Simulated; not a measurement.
# AlP (F-43m): modes against uniaxial strain along [001], part 3 of 3

Wanted: the shifts of the zone-centre modes of AlP (F-43m) with strain.

DFT PBE, scalar-relativistic, plane waves, PAW; PAW set soft_1.

So far, highest optical mode at the zone centre (no LO-TO term) (cm⁻¹): step 4 (modes at rest) 426; step 6 (strain 4 %) 421.

The database entry behind the starting cell differs from later determinations by our own check (0.1 to 0.3 % short, probably kX units), so it need not match the best structure at ambient conditions.

## Step 7: A member of the series: uniaxial strain of -4 % along [001] (continued)

Relaxation path:

```tsv
step	energy less that of the first step (eV)	largest force component (eV/Å)	pressure (GPa)	volume (Å³)
1	0.0000	0.0000	1.67	40.91
2	-0.0006	0.0000	1.19	41.13
3	-0.0006	0.0000	1.03	41.20
4*	-0.0006	0.0000	1.03	41.20
```

Relaxation steps marked * repeat the geometry before them on a plane-wave basis chosen anew for their cell, so energy and pressure can jump there.

Forces are held to the 8 operations that the run works with; a distortion that breaks them can't arise in this run.

```tsv
conventional cell, symmetrised	before	after	change
a (Å)	3.934	3.948	+0.4 %
b (Å)	3.934	3.948	+0.4 %
c (Å)	5.287	5.287	-0.0 %
volume (Å³/atom)	20.46	20.60	+0.7 %
```

The relaxed structure:

```
Al P
1.0
     0.00000    2.79163    2.64344
     2.79163    0.00000    2.64344
     2.79163    2.79163    0.00000
Al P
1 1
Direct
  0.00000 0.00000 0.00000
  0.75000 0.75000 0.75000
```

Numbers from this step:

| Item | Value |
| --- | --- |
| pressure | 1.031 GPa |
| gap on the k-mesh | 1.273 eV |
| volume per atom | 20.60 Å³ |

The forces vanish by symmetry.

## Step 8: Zone-centre modes of the member: uniaxial strain of -4 % along [001]

The zone-centre modes follow for uniaxial strain of -4 % along [001], with the response to a field.

File input.yaml:

```yaml
crystal:
  lattice:
    - [0.0, 2.7916283425, 2.6434353958]
    - [2.7916283425, 0.0, 2.6434353958]
    - [2.7916283425, 2.7916283425, 0.0]
  atoms:
    - { symbol: Al, position: [0.0, 0.0, 0.0] }
    - { symbol: P, position: [0.75, 0.75, 0.75] }
kpoints:
  mp_grid: { grid: [12, 12, 12] }
hamiltonian:
  xc: pbe
  pseudopotentials: { kind: paw, paw: { folder: soft_1 } }
scf:
  occupations: { method: fixed }
output:
  eigenvalues: true
phonons:
  method: dfpt
  dielectric: true
  rigid_motions: translations
```

The run is started by

```console
$ dft run input.yaml --threads 4 --pin off --max-ram 10240MiB --backend cpu --events-out ev --progress --plain --runs-dir out
```

Numbers of over 12 decimals in the logs are rounded to 6 here.

Output:

```text
[...]
Crystal: 2 atoms, lattice volume = 41.202 Å³
Basis set: ecut = 420 eV, 821 PW (Γ), exchange–correlation on 54×54×54 points (8 copies of the dense FFT grid, shifted against one another)
Bands: 8, of which v1, the nominal top of the filled ones, is band 4 counted from 1 (3 counted from 0)
Symmetry: 8 space group operations
k-points: 868 of 1728 (irreducible under 1 space group operation, time reversal used)
[...]
optical modes at Γ + LO–TO along q̂ = [1.0000, 0.0000, 0.0000]:
      ω (cm⁻¹)  modes    IR ((D/Å)²/amu)
[...]
optical modes at Γ + LO–TO along q̂ = [0.0000, 1.0000, 0.0000]:
      ω (cm⁻¹)  modes    IR ((D/Å)²/amu)
[...]
434.20      1             8.5609
        492.24      1             8.5609
  optical modes at Γ + LO–TO along q̂ = [0.0000, 0.0000, 1.0000]:
      ω (cm⁻¹)  modes    IR ((D/Å)²/amu)
        434.20      2            17.1219
        477.55      1             7.1425
[key lines of the parts left out:]
SCF converged after 8 iterations
Free energy (F): -1294.428891 eV
Fermi energy:    5.076352 eV
```

Run time: 45 s. Hardware: 4 threads of Arm Neoverse V2, shared host; peak memory 1.1 GiB.

Numbers from this step:

```yaml
sum_rule_residual_before_enforcement: 3.85e-5 eV/Å²
miss_of_the_charge_sum_rule: 2.24e-4 e
estimated_error_of_the_dielectric_tensor: 0.02206
estimated_error_of_the_born_charges: 0.007468 e
highest_optical_mode_at_the_zone_centre_no_lo_to_term: 434.2 cm⁻¹
lowest_optical_zone_centre_mode: 426.2 cm⁻¹
mean_high_frequency_dielectric_constant: 8.151
largest_born_charge_third_of_the_trace: 2.246 e
mean_static_dielectric_constant: 10.40
top_of_the_zone_centre_spectrum_with_the_field: 492.2 cm⁻¹
```

Without the LO-TO term. Patterns of degenerate modes are one choice out of their space. Modes at Γ, with each element's share of the kinetic energy:

```tsv
mode	frequency (cm⁻¹)	symmetry	Al %	P %
1	0.0	acoustic	47	53
2	0.0	acoustic	47	53
3	0.0	acoustic	47	53
4	426.2	B2	53	47
5	434.2	E	53	47
6	434.2	E	53	47
```

Transverse modes. Infrared lines, with heights relative to the strongest:

```tsv
position (cm⁻¹)	label	relative intensity
426	B2	42
434	E	100
```

Without the LO-TO term the lowest optical mode is real, 426 cm⁻¹, and the highest lies at 434.2 cm⁻¹.

## Step 9: The series together

The members are set side by side, also those not shown above.

Stress is positive in compression; energies are extrapolated to zero smearing, and E0 is that at rest; the axis is the direction of the strain; the edges not held and the atoms are relaxed in each cell. State of the crystal along the series:

```tsv
strain (%)	stress along the axis (GPa)	free strain along [100] (%)	free strain along [010] (%)	E - E0 (meV/atom)	gap on mesh (eV)	ε∞ along the axis	ε∞ across the axis, mean	ε0 along the axis	ε0 across the axis, mean	largest Born charge in size, a third of the trace (e)	top mode with the field, highest of q along x, y and z (cm⁻¹)
-4	3.085	1.382	1.382	8.485	1.273	7.968	8.242	10	10.59	2.246	492.2
-3	2.379	1.024	1.024	4.836	1.36	7.994	8.201	10.08	10.52	2.244	490
-2	1.63	0.6748	0.6748	2.177	1.449	8.028	8.167	10.16	10.46	2.243	487.6
-1	0.8375	0.3336	0.3336	0.5522	1.539	8.069	8.14	10.27	10.42	2.243	485
0	0.005522	0	0	0	1.632	8.119	8.119	10.38	10.38	2.245	482.3
1	-0.871	-0.3202	-0.3202	0.5597	1.595	8.177	8.105	10.52	10.36	2.247	482.6
2	-1.781	-0.6341	-0.6341	2.267	1.559	8.243	8.097	10.67	10.35	2.252	482.8
3	-2.727	-0.9381	-0.9381	5.153	1.523	8.316	8.095	10.83	10.34	2.257	482.5
4	-3.704	-1.232	-1.232	9.249	1.487	8.398	8.099	11.01	10.35	2.263	481.9
```

Without the LO-TO term; optical modes are counted from below at rest and tracked from member to member by their patterns, and modes that stay within 0.3 cm⁻¹ of each other stand once; labels, where given, are those at rest; the edges not held and the atoms are relaxed in each cell. Optical modes along the series:

```tsv
strain (%)	optical mode 1 T2, doublet (cm⁻¹)	optical mode 2 T2, singlet (cm⁻¹)
-4	434.2	426.2
-3	432.6	426.8
-2	430.7	427
-1	428.7	426.9
0	426.5	426.5
1	424	425.6
2	421.4	424.4
3	418.6	422.8
4	415.7	420.9
```

Value and slope at zero strain of a cubic (a lower polynomial where under five rows exist) through the rows within 2 % of rest. Slopes at rest:

```tsv
mode	frequency (cm⁻¹)	shift per percent of strain (cm⁻¹)	shift per GPa of compressive stress (cm⁻¹)
optical mode 1 T2, doublet	426.5	-2.34	2.74
optical mode 2 T2, singlet	426.5	-0.66	0.77
```

## Step 10: Results

```
members                                                          : 9
highest optical mode at the zone centre (no LO-TO term), at rest : 426.5 cm⁻¹
Young’s modulus along [001]                                      : 85.5 GPa
optical mode 1 T2, doublet, shift per percent                    : -2.34 cm⁻¹
optical mode 2 T2, singlet, shift per percent                    : -0.66 cm⁻¹
```

**Reading.** The stress changes by 0.85 GPa for each percent, a Young’s modulus of 85 GPa along [001]. For each percent the free edge responds with -0.33 %. The strain lowers the symmetry: the level at 426.5 cm⁻¹ splits, into 434.2 and 426.2 cm⁻¹ at -4 %. Within 2 % of rest optical mode 2 T2, singlet bends away from a straight line, so a single slope holds only near rest. The fastest shift in the table of slopes is -2.3 cm⁻¹ for each percent (optical mode 1 T2, doublet), or 2.7 cm⁻¹ for each GPa of compressive stress. For small strain, the measured shift of a line that Raman or infrared light can see, divided by its slope, estimates the stress, if the state of stress is of this kind. For infrared-active modes these slopes hold for the transverse lines; longitudinal ones carry the field and shift otherwise. These are harmonic frequencies at zero temperature: anharmonic shifts, linewidths and thermal expansion are left out. Only the zone centre was solved, so an instability at another wavevector cannot show here.

[Logs are printed without paths, hosts, clocks, repeated set-up lines and the standing remarks that a program may print on its own settings, such as how far it seeks lower states.]

[Hosts, paths, dates, database ids (printed as entryN), source tags and the programs' standing remarks are cut or masked in the printed files.]
